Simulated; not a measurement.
# Bands by layer and vacuum level of the (001) face of TaSe2 (6-atom slab)

Wanted: the bands by layer, the work function or ionisation potential, and valence spectra of the (001) face of TaSe2 (6-atom slab). Spin–orbit coupling is left out of the bands unless a step names it.

Method: DFT, PBEsol, plane-wave PAW, default files, scalar-relativistic.

## 1. Set-up

It takes space group P-3m1 (No. 164, trigonal). The conventional cell has a = 3.510 Å, b = 3.510 Å, c = 6.600 Å, α = 90.00°, β = 90.00°, γ = 120.00°. Nearest to Ta lie 6 Se at 2.60 Å. Nearest to Se lie 3 Ta at 2.60 Å. Farther neighbours and most contacts between anions are not listed.

As a file:

```cif
data_structure
_symmetry_space_group_name_H-M 'P-3m1'
_symmetry_Int_Tables_number 164
_cell_length_a 3.5098
_cell_length_b 3.5098
_cell_length_c 6.5996
_cell_angle_alpha 90.000
_cell_angle_beta 90.000
_cell_angle_gamma 120.000
_cell_volume 70.41
loop_
_atom_site_label
_atom_site_type_symbol
_atom_site_symmetry_multiplicity
_atom_site_Wyckoff_symbol
_atom_site_fract_x
_atom_site_fract_y
_atom_site_fract_z
_atom_site_occupancy
Ta1 Ta 1 a 0.00000 0.00000 0.00000 1
Se1 Se 2 d 0.33333 0.66667 0.24661 1
```

## 2. The crystal that the slab is cut from

The crystal itself, as given and without relaxation, is the reference for what the surface changes.

input.yaml reads:

```yaml
crystal:
  lattice:
    - [3.5098476785, 0.0, 0.0]
    - [-1.7549238393, 3.039617253, 0.0]
    - [0.0, 0.0, 6.59959885]
  atoms:
    - { symbol: Ta, position: [0.0, 0.0, 0.0] }
    - { symbol: Se, position: [0.3333333333, 0.6666666667, 0.24660727] }
    - { symbol: Se, position: [0.6666666667, 0.3333333333, 0.75339273] }
kpoints:
  mp_grid: { grid: [6, 6, 4] }
scf:
  occupations: { method: fermi_dirac, width: 0.05 }
  n_extra_bands: 4
hamiltonian:
  xc: pbesol
  pseudopotentials: { kind: paw }
output:
  forces: true
  stress: true
```

Run with:

```sh
$ dft run input.yaml --threads 4 --pin off --max-ram 8192MiB --backend cpu --events-out ev --progress --plain --runs-dir out
```

Numbers of over 12 decimals in the logs are rounded to 6 here.

Log:

```text
scf.n_extra_bands = 4 over 23 filled bands (N_el = 45.0): the run solves 27 bands
Engine: dft, x86_64-unknown-linux-gnu
Pseudopotentials: kind: paw
Pseudopotential: Ta, paw, valence charge 13, recommended cutoff 420 eV (normal), Ta.paw
Pseudopotential: Se, paw, valence charge 16, recommended cutoff 420 eV (normal), Se.paw
Functional definition: PBEsol
  exchange = pbesol_x
  correlation = pbesol_c
Crystal: 3 atoms, lattice volume = 70.408 Å³
Basis set: ecut = 420 eV, 1349 PW (Γ), exchange–correlation on 48×48×90 points (8 copies of the dense FFT grid, shifted against one another)
Bands: 27, of which v1, the nominal top of the filled ones, is band 23 counted from 1 (22 counted from 0)
Symmetry: 12 space group operations
Space group: P-3m1 (ITA 164), of the structure as read, at distance tolerance 4.1e-5 Å
k-points: 24 of 144
Non-local potential: Ta, projectors of the file, l = 0: 3, l = 1: 2, l = 2: 2, l = 3: 1
Non-local potential: Se, projectors of the file, l = 0: 2, l = 1: 2, l = 2: 3, l = 3: 1
PAW form: soft (Blöchl's): semilocal exchange-correlation on the pseudo side does not see the compensation charge
PAW frozen core: Ta, regenerated for the run's functional, and the local potential with it (the file was generated under x = pbe(κ = 0.804, μ = 0.219515), c = pbe(β = 0.066725))
PAW frozen core: Se, regenerated for the run's functional, and the local potential with it (the file was generated under x = pbe(κ = 0.804, μ = 0.219515), c = pbe(β = 0.066725))
PAW one-centre angular grid: Ta, 590 points (default); XC on 64 Gauss nodes
PAW one-centre angular grid: Se, 590 points (default); XC on 64 Gauss nodes
Initial density: superposition of atomic densities (neutral atoms: chi_scale 0, normalization atom), corrected by the library's trained network
Initial wavefunctions: pseudopotential atomic-orbital guess
Functional: x = pbesol(κ = 0.804, μ = 0.123457), c = pbesol(β = 0.046)
SCF iter   1: F=—  HF=-20657.291078 eV  |F-HF|=—  |Δ(HF+E_count)|=         —  Δρ=3.19e-3  dr2=1.18e-2  ethr=1.77e-3  ⟨swp⟩=5.8  Hψ=2650  notcnv=0
preconditioner: auto → LDOS  [metal: Δε(μ)=0.087 eV  Ē_g=8.210 eV  σ=0.050 eV  W_gap=0.36  n_scr=22 (ndim 8)  ℏωp=18.2 eV  f_vac=0.097  D(μ)=2.88/eV (n_scr^D=22)  β→1.0]
SCF iter   2: F=—  HF=-20657.289702 eV  |F-HF|=—  |Δ(HF+E_count)|=   1.38e-3  Δρ=1.19e-3  dr2=6.86e-4  ethr=2.63e-5  ⟨swp⟩=2.0  Hψ=1464  notcnv=0
SCF iter   3: F=—  HF=-20657.289146 eV  |F-HF|=—  |Δ(HF+E_count)|=   5.56e-4  Δρ=4.74e-4  dr2=3.90e-4  ethr=1.53e-6  ⟨swp⟩=2.0  Hψ=1175  notcnv=0
SCF iter   4: F=—  HF=-20657.289036 eV  |F-HF|=—  |Δ(HF+E_count)|=   1.10e-4  Δρ=2.01e-4  dr2=5.14e-5  ethr=8.68e-7  ⟨swp⟩=2.1  Hψ=1113  notcnv=0
SCF iter   5: F=—  HF=-20657.289029 eV  |F-HF|=—  |Δ(HF+E_count)|=   7.67e-6  Δρ=5.22e-5  dr2=3.19e-6  ethr=1.14e-7  ⟨swp⟩=2.4  Hψ=809  notcnv=0
SCF iter   6: F=—  HF=-20657.289028 eV  |F-HF|=—  |Δ(HF+E_count)|=   3.76e-7  Δρ=1.15e-5  dr2=2.23e-7  ethr=7.09e-9  ⟨swp⟩=2.1  Hψ=841  notcnv=0
SCF iter   7: F=-20657.289028 eV  HF=-20657.289028 eV  |F-HF|=2.85e-9  |Δ(HF+E_count)|=   3.20e-8  Δρ=2.88e-6  dr2=3.05e-9  ethr=2.22e-10  ⟨swp⟩=4.8  Hψ=2223  notcnv=0
SCF 1 converged in 7 iterations: F = -20657.289028 eV  dr2 = 3.05e-9
  greatest PAW one-centre occupation: 1.000 electrons in one spin orbital (limit 2), on the Se atom at site 2 (counted from 0), in its partial waves of l = 2
SCF converged after 7 iterations
Free energy (F): -20657.289028 eV
Harris-Foulkes:  -20657.289028 eV  (|F-HF|=2.85e-9)
Internal energy: -20657.266645 eV  (E = F + TS)
E sigma→0 (E₀):  -20657.277837 eV
Entropy (-TS):   -0.022383 eV (-7.461 meV/atom)
Fermi energy:    10.653495 eV
--- Per-component energies (eV) ---
  E_band       = -925.694597
  E_kinetic    = 602.347237
  E_local      = -6006.296386  (includes V_loc(G=0)·N_el)
  E_nonlocal   = -1168.505252
  E_hartree    = 2863.029149
  E_xc         = -423.594455
  E_vxc        = -399.907569  (∫ρ·V_xc dr)
  E_paw        = -12007.989486  (= ΣΔE_a)
  E_vpaw       = 320.612050  (= ΣTr[D̂ρ^β])
  E_aug_tail   = -0.001011  (compensation charges beyond the density's cutoff)
  E_ewald      = -4518.486989
  E_core_change = 2.230547  (= ΣΔE_core)
  E_smearing   = -0.022383  (= −TS)
  E_closure    = -0.000000  (closes the sum)
  Σ components = -20657.289028   (vs F -20657.289028, Δ=0.00e0)
--- Forces (eV/Å), atoms counted from 1 ---
  atom   1  Ta     0.00000000     0.00000000     0.00000000
  atom   2  Se     0.00000000     0.00000000    -0.03132200
  atom   3  Se     0.00000000    -0.00000000     0.03132200
  max |Σ_I F_I| component: 1.16e-18 eV/Å
--- Stress (GPa, compression-positive) ---
       -2.927619       0.000000       0.000000
       -0.000000      -2.927619       0.000000
        0.000000       0.000000      -1.338583
  P = ⅓ Tr σ = -2.3979 GPa (-23.979 kbar)
```

Elapsed: 0.74 s, on 4 threads of AMD EPYC 7B13 (Zen 3), shared host; peak memory 0.44 GiB; 2.1 s of CPU time.

This step gave:

- free energy: -20657.2890 eV
- energy at zero smearing: -20657.2778 eV
- smearing term TS: 0.02238 eV
- Fermi energy: 10.65 eV
- symmetry operations: 12
- pressure: -2.398 GPa

At -2.4 GPa the cell is away from the equilibrium volume of this level: left free, it would shrink.

## 3. Relaxation

System of this step: TaSe2. The cell holds 6 atoms: 4 Se and 2 Ta. Its edges and angles: a = 3.510 Å, b = 3.510 Å, c = 25.855 Å, α = 90.0°, β = 90.0°, γ = 120.0°. It derives from TaSe2. How the cell was made: stoichiometric; both faces alike. Regions: L1, 1 atom (1 Se); L2, 1 atom (1 Ta); L3, 1 atom (1 Se); rest, 3 atoms (2 Se and 1 Ta). Vacuum lies along c.

The cut or typed positions aren't at rest, and spectra shift with geometry, so the relaxation comes first. 2 atoms are held to stand for the bulk.

input.yaml reads:

```yaml
crystal:
  lattice:
    - [3.5098476785, 0.0, 0.0]
    - [-1.7549238393, 3.039617253, 0.0]
    - [0.0, 0.0, 25.854616961]
  atoms:
    - { symbol: Se, position: [0.666666667, 0.333333333, 0.690577508] }
    - { symbol: Ta, position: [0.0, 0.0, 0.62762902] }
    - { symbol: Se, position: [0.333333333, 0.666666667, 0.564680532] }
    - { symbol: Se, position: [0.666666667, 0.333333333, 0.435319468] }
    - { symbol: Ta, position: [0.0, 0.0, 0.37237098] }
    - { symbol: Se, position: [0.333333333, 0.666666667, 0.309422492] }
kpoints:
  mp_grid: { grid: [12, 12, 1] }
scf:
  occupations: { method: fermi_dirac, width: 0.05 }
  n_extra_bands: 8
hamiltonian:
  xc: pbesol
  pseudopotentials: { kind: paw }
output:
  forces: true
  write_potential: true
  volumetric_format: []
relax:
  f_tol: 0.03
  max_steps: 45
  constraints: [{ sites: [2, 3] }]
```

Log:

```text
[...]
Crystal: 6 atoms, lattice volume = 275.832 Å³
Basis set: ecut = 420 eV, 5349 PW (Γ), exchange–correlation on 48×48×360 points (8 copies of the dense FFT grid, shifted against one another)
Bands: 53, of which v1, the nominal top of the filled ones, is band 45 counted from 1 (44 counted from 0)
Symmetry: 12 space group operations
[...]
k-points: 19 of 144
[...]
SCF iter   1: F=—  HF=-41314.586694 eV  |F-HF|=—  |Δ(HF+E_count)|=         —  Δρ=2.52e-3  dr2=4.58e-2  ethr=1.77e-3  ⟨swp⟩=7.9  Hψ=3787  notcnv=0  defer=5
[...]
SCF iter   6: F=-41314.579188 eV  HF=-41314.579188 eV  |F-HF|=5.24e-8  |Δ(HF+E_count)|=   4.36e-7  Δρ=4.24e-6  dr2=5.33e-8  ethr=9.21e-10  ⟨swp⟩=8.5  Hψ=7735  notcnv=0
SCF 1 converged in 6 iterations: F = -41314.579188 eV  dr2 = 5.33e-8
[...]
relax step   1: F+E_penalty+E_count = -41314.57918755 eV  Δ(F+E_penalty+E_count) = +0.000e0 eV  max|allowed force component| = 6.281e-2 eV/Å  Δτ_max = 0.0000 Å  (6 SCF iters, dr2 threshold 2.25e-5 eV, accepted)
[...]
iter 1 solved again at ethr=7.19e-6 eV; its pass at ethr=3.10e-3 eV (dr2=6.47e-3 eV) is discarded
[...]
SCF iter   6: F=-41314.577494 eV  HF=-41314.577493 eV  |F-HF|=3.69e-8  |Δ(HF+E_count)|=   2.44e-7  Δρ=2.21e-6  dr2=1.71e-8  ethr=1.11e-10  ⟨swp⟩=10.1  Hψ=6831  notcnv=0
SCF 2 converged in 6 iterations: F = -41314.577494 eV  dr2 = 1.71e-8
  Residual-converged pass: ⟨swp⟩=1.1  Hψ=1084  notcnv=0  max |occ|·‖R‖ = 7.0e-9 eV (tolerance 1.0e-8 eV)  dr2=1.71e-8  dr2_onsite=1.63e-9  max |Δocc| = 1.8e-11
relax step   2: F+E_penalty+E_count = -41314.57749353 eV  Δ(F+E_penalty+E_count) = +1.694e-3 eV  max|allowed force component| = 1.131e-1 eV/Å  Δτ_max = 0.0329 Å  (6 SCF iters, rejected (line search))
SCF iter   1: F=—  HF=-41314.580760 eV  |F-HF|=—  |Δ(HF+E_count)|=         —  Δρ=8.00e-4  dr2=2.56e-3  ethr=2.71e-5  ⟨swp⟩=2.4  Hψ=1750  notcnv=0  defer=28
[...]
SCF iter   6: F=-41314.580393 eV  HF=-41314.580393 eV  |F-HF|=2.34e-8  |Δ(HF+E_count)|=   1.59e-7  Δρ=1.56e-6  dr2=1.22e-8  ethr=1.11e-10  ⟨swp⟩=9.9  Hψ=6520  notcnv=0
SCF 3 converged in 6 iterations: F = -41314.580393 eV  dr2 = 1.22e-8
relax step   3: F+E_penalty+E_count = -41314.58039291 eV  Δ(F+E_penalty+E_count) = -1.205e-3 eV  max|allowed force component| = 1.509e-3 eV/Å  Δτ_max = 0.0129 Å  (6 SCF iters, accepted)
NSCF: frozen V_eff on 19 k-points
the band table was solved once a step of the walk had ended and its energy, with any forces and stress, was formed, with the checks that follow a solve (4899 applications of the Hamiltonian). They found nothing against the state; the energy, forces and stress were not computed again (output.eigenvalues in the input reference)
WARN: The input density's exchange-correlation potential varies sharply where the density is thin. Do not read a vacuum level from v_tot or v_xc, or from such a field of the output density. On a cell that repeats whose density bears no net charge and no dipole along the vacuum's axis use v_es (v_loc + v_h of the components); under efield.dipole_correction with no amplitude use v_es + v_field, which holds any external [...]
SCF converged after 6 iterations
Free energy (F): -41314.580393 eV
[...]
Internal energy: -41314.554045 eV  (E = F + TS)
E sigma→0 (E₀):  -41314.567219 eV
Entropy (-TS):   -0.026348 eV (-4.391 meV/atom)
Fermi energy:    3.102850 eV
[...]
--- Forces (eV/Å), atoms counted from 1 ---
  atom   1  Se     0.00000000    -0.00000000     0.00150929
  atom   2  Ta     0.00000000    -0.00000000    -0.00041002
  atom   3  Se     0.00000000     0.00000000    -0.05989482
  atom   4  Se     0.00000000    -0.00000000     0.05989482
  atom   5  Ta    -0.00000000     0.00000000     0.00041002
  atom   6  Se    -0.00000000     0.00000000    -0.00150929
  max |Σ_I F_I| component: 3.40e-18 eV/Å
--- Band table (eV; the first three rows and the last of 19) ---
  k-point 0: bands = [... 41 lower, 2.8776, 2.9236, 2.9236, 3.1991, 3.1991, 3.2042, 3.2042, 3.2064, ... 4 higher]
  k-point 1: bands = [... 41 lower, 1.9411, 2.3357, 2.3760, 3.1444, 3.2764, 3.7110, 3.7413, 3.7558, ... 4 higher]
  k-point 2: bands = [... 41 lower, 1.5929, 1.7849, 1.8313, 2.9235, 3.0327, 4.0758, 4.2796, 4.3085, ... 4 higher]
  k-point 18: bands = [... 41 lower, -0.1860, -0.1860, -0.1125, 4.2739, 4.2869, 4.4481, 4.4481, 4.7156, ... 4 higher]
--- Relaxed structure (3 steps of the walk, 2 accepted, 0 SCFs on fresh bases) ---
  F+E_penalty+E_count = -41314.58039291 eV   max|allowed force component| = 1.509e-3 eV/Å
  atoms:
    - { symbol: Se, position: [0.666667, 0.333333, 0.690077] }
    - { symbol: Ta, position: [0, 0, 0.627294] }
    - { symbol: Se, position: [0.333333, 0.666667, 0.564681] }
    - { symbol: Se, position: [0.666667, 0.333333, 0.435319468] }
    - { symbol: Ta, position: [0, 0, 0.372706] }
    - { symbol: Se, position: [0.333333, 0.666667, 0.309923] }
```

Run time: 8.4 s. Hardware: 4 threads; peak memory 0.84 GiB.

The steps of the relaxation:

```
step  energy less that of the first step (eV)  largest force component (eV/Å)
   1                                   0.0000                          0.0628
   2                                   0.0017                          0.1131
   3                                  -0.0012                          0.0015
```

Relaxation step 2 was tried and not accepted.

The run keeps the 12 symmetry operations that it works with, so distortions that break them were not tested.

The atoms that moved most (Å):

```
atom     dx     dy      dz  length
 Se6  0.000  0.000   0.013   0.013
 Se1  0.000  0.000  -0.013   0.013
 Ta5  0.000  0.000   0.009   0.009
 Ta2  0.000  0.000  -0.009   0.009
```

Final coordinates:

```xyz
6
Lattice="3.5098 0.0000 0.0000 -1.7549 3.0396 0.0000 0.0000 0.0000 25.8546" Properties=species:S:1:pos:R:3
Se    1.7549    1.0132   17.8417
Ta    0.0000    0.0000   16.2185
Se    0.0000    2.0264   14.5996
Se    1.7549    1.0132   11.2550
Ta    0.0000    0.0000    9.6362
Se    0.0000    2.0264    8.0129
```

This step gave:

```yaml
free_energy: -41314.5804 eV
energy_at_zero_smearing: -41314.5672 eV
smearing_term_ts: 0.02635 eV
fermi_energy: 3.103 eV
work_function_upper_face: 4.748 eV
work_function_lower_face: 4.748 eV
```

The relaxation ends 0.2 meV an atom lower, with a largest force component of 0.0015 eV/Å on the free atoms.

## 4. Layer-resolved bands, DOS and potential

This is the main run. States are solved along the surface zone's path and weighed by where they lie along the normal, since photoemission sees the top layers.

input.yaml reads:

```yaml
crystal:
  lattice:
    - [3.5098476785, 0.0, 0.0]
    - [-1.7549238393, 3.039617253, 0.0]
    - [0.0, 0.0, 25.854616961]
  atoms:
    - { symbol: Se, position: [0.6666666667, 0.3333333333, 0.690077107] }
    - { symbol: Ta, position: [0.0, 0.0, 0.627294363] }
    - { symbol: Se, position: [0.3333333333, 0.6666666667, 0.564680532] }
    - { symbol: Se, position: [0.6666666667, 0.3333333333, 0.435319468] }
    - { symbol: Ta, position: [0.0, 0.0, 0.372705637] }
    - { symbol: Se, position: [0.3333333333, 0.6666666667, 0.309922893] }
kpoints:
  mp_grid: { grid: [12, 12, 1] }
scf:
  occupations: { method: fermi_dirac, width: 0.05 }
  n_extra_bands: 9
hamiltonian:
  xc: pbesol
  pseudopotentials: { kind: paw }
output:
  forces: true
  write_potential: true
  volumetric_format: []
  efg: { contact_densities: true }
  dos:
    projected: true
    de: 0.05
    e_range: [-30, 12]
    method: { smearing: { sigma: 0.15, scheme: gaussian } }
  eigenstates:
    kpoints:
      - [0.33333333, 0.33333333, 0.0]
      - [0.31666667, 0.31666667, 0.0]
      - [0.3, 0.3, 0.0]
      - [0.28333333, 0.28333333, 0.0]
      - [0.26666667, 0.26666667, 0.0]
      - [0.25, 0.25, 0.0]
      # [... 40 more points ...]
      - [0.36666667, 0.26666667, 0.0]
      - [0.35, 0.3, 0.0]
    e_range: [-8.0, 4.0]
    unfold:
      supercell_matrix: [[1, 0, 0], [0, 1, 0], [0, 0, 1]]
      layers:
        axis: 3
        edges: [0.155211, 0.404012, 0.40591, 0.59409, 0.595987, 0.844788]
```

Log:

```text
[...]
Ta: output.efg is read without spin–orbit coupling, which moves field gradients at and beside such atoms by some per cent and up to a factor of two; PAW files take it under magnetization.noncollinear and magnetization.spin_orbit
[...]
Crystal: 6 atoms, lattice volume = 275.832 Å³
Basis set: ecut = 420 eV, 5349 PW (Γ), exchange–correlation on 48×48×360 points (8 copies of the dense FFT grid, shifted against one another)
Bands: 54, of which v1, the nominal top of the filled ones, is band 45 counted from 1 (44 counted from 0)
Symmetry: 12 space group operations
[...]
k-points: 19 of 144
[...]
SCF iter   1: F=—  HF=-41314.588076 eV  |F-HF|=—  |Δ(HF+E_count)|=         —  Δρ=2.53e-3  dr2=4.58e-2  ethr=1.77e-3  ⟨swp⟩=7.7  Hψ=3920  notcnv=0  defer=9
[...]
SCF iter   6: F=-41314.580393 eV  HF=-41314.580393 eV  |F-HF|=5.17e-8  |Δ(HF+E_count)|=   3.44e-7  Δρ=4.58e-6  dr2=6.28e-8  ethr=1.11e-10  ⟨swp⟩=15.4  Hψ=8624  notcnv=0
SCF 1 converged in 6 iterations: F = -41314.580393 eV  dr2 = 6.28e-8
[...]
SCF converged after 6 iterations
Free energy (F): -41314.580393 eV
[...]
Internal energy: -41314.554045 eV  (E = F + TS)
E sigma→0 (E₀):  -41314.567219 eV
Entropy (-TS):   -0.026348 eV (-4.391 meV/atom)
Fermi energy:    3.102808 eV
[...]
--- Forces (eV/Å), atoms counted from 1 ---
  atom   1  Se     0.00000000    -0.00000000     0.00145105
  atom   2  Ta     0.00000000    -0.00000000    -0.00044274
  atom   3  Se    -0.00000000     0.00000000    -0.05984920
  atom   4  Se     0.00000000    -0.00000000     0.05984920
  atom   5  Ta    -0.00000000     0.00000000     0.00044274
  atom   6  Se    -0.00000000     0.00000000    -0.00145105
  max |Σ_I F_I| component: 1.52e-18 eV/Å
--- PAW observables at the nuclei: V_zz in 10²¹ V/m², potentials from the cell's mean, atoms counted from 1 ---
  atom   1  Se V_zz =    -4.152430   η = 0.0000   by run symmetry: allowed
            electrostatic potential = -4704.637872 V   contact ρ = 262400.305794 e/Å³
  atom   2  Ta V_zz =   -18.751564   η = 0.0000   by run symmetry: allowed
            electrostatic potential = -14479.147597 V   contact ρ = 8144152.519203 e/Å³
  atom   3  Se V_zz =    -2.715524   η = 0.0000   by run symmetry: allowed
            electrostatic potential = -4704.592332 V   contact ρ = 262400.656536 e/Å³
  atom   4  Se V_zz =    -2.715524   η = 0.0000   by run symmetry: allowed
            electrostatic potential = -4704.592332 V   contact ρ = 262400.656536 e/Å³
  atom   5  Ta V_zz =   -18.751564   η = 0.0000   by run symmetry: allowed
            electrostatic potential = -14479.147597 V   contact ρ = 8144152.519203 e/Å³
  atom   6  Se V_zz =    -4.152430   η = 0.0000   by run symmetry: allowed
            electrostatic potential = -4704.637872 V   contact ρ = 262400.305794 e/Å³
--- Band table (eV; the first three rows and the last of 19) ---
  k-point 0: bands = [... 41 lower, 2.8777, 2.9236, 2.9236, 3.1990, 3.1990, 3.2041, 3.2041, 3.2063, ... 5 higher]
  k-point 1: bands = [... 41 lower, 1.9411, 2.3357, 2.3760, 3.1444, 3.2763, 3.7110, 3.7413, 3.7558, ... 5 higher]
  k-point 2: bands = [... 41 lower, 1.5929, 1.7849, 1.8313, 2.9235, 3.0326, 4.0758, 4.2796, 4.3085, ... 5 higher]
  k-point 18: bands = [... 41 lower, -0.1860, -0.1860, -0.1125, 4.2739, 4.2868, 4.4481, 4.4481, 4.7156, ... 5 higher]
```

The job ended after 10 s (4 threads; peak memory 0.97 GiB; 37 s of CPU time).

Numbers from this step:

| Item | Value |
| --- | --- |
| zero of energy | Fermi level |
| share of occupied states in no projected shell | 0.01 of the occupied states in the window |
| DOS at the Fermi level | 3.282 states/eV/cell |

A(k,E), total over k along the path and E. Zero: Fermi level.

Values in eV⁻¹, 12 rows by 16 columns, each cell a mean:
```
0.3 1.8 2.8 1.9 1.1 0.6 0.2 0.3 1.5 1.2 0.4 1.1 2.0 1.6 0.6 0.3
2.8 1.9 1.3 1.9 1.5 0.4 0.2 0.2 0.8 2.7 3.7 3.0 2.2 2.6 3.8 3.3
3.3 3.6 3.0 2.2 2.8 3.5 1.5 2.8 3.4 1.6 0.4 0.2 0.1 0.2 0.9 2.8
0.2 0.3 1.1 2.0 2.1 2.6 7.2 4.1 2.1 1.1 0.3 0.2 0.2 1.2 1.4 0.2
0.1 0.1 0.1 0.3 0.8 2.8 1.8 3.1 1.9 1.5 2.1 2.1 2.1 1.0 0.1 0.1
0.1 0.2 1.1 2.1 3.3 2.9 1.2 1.7 3.3 3.7 3.0 2.3 2.3 1.0 0.2 0.1
1.6 2.2 2.0 3.7 2.9 1.6 1.9 1.7 2.5 2.0 2.1 2.3 2.2 3.3 2.5 1.7
4.6 4.9 4.6 2.0 2.1 3.0 3.3 3.3 2.1 2.3 2.3 3.4 3.6 3.8 5.0 4.6
3.5 2.8 2.8 3.6 1.9 0.5 0.2 0.2 1.2 2.5 3.1 2.3 2.3 2.2 2.6 3.6
2.8 2.5 2.2 1.3 1.8 1.3 1.0 1.1 1.7 1.8 2.1 1.0 0.4 0.4 1.4 2.7
0.2 0.2 0.1 0.1 0.2 0.8 1.1 1.0 0.4 0.1 0.2 1.5 1.9 1.9 1.0 0.2
0.1 0.1 0.0 0.0 0.0 0.1 0.1 0.1 0.0 0.0 0.0 0.1 0.1 0.1 0.1 0.1
```
Columns: k along the path (Å⁻¹) from 0 to 2.82; rows upwards: E (eV) from -7.7 to 3.18.

(Continued in part 2 of 3.)

[Logs are printed without paths, hosts, clocks, repeated set-up lines and the standing remarks that a program may print on its own settings, such as how far it seeks lower states.]

[Hosts, paths, dates, database ids (printed as entryN), source tags and the programs' standing remarks are cut or masked in the printed files.]

[Maps of the electrostatic potential energy from the program leave out the sawtooth potential of an applied field or a dipole correction, so their vacuum need not be flat; work functions include it.]
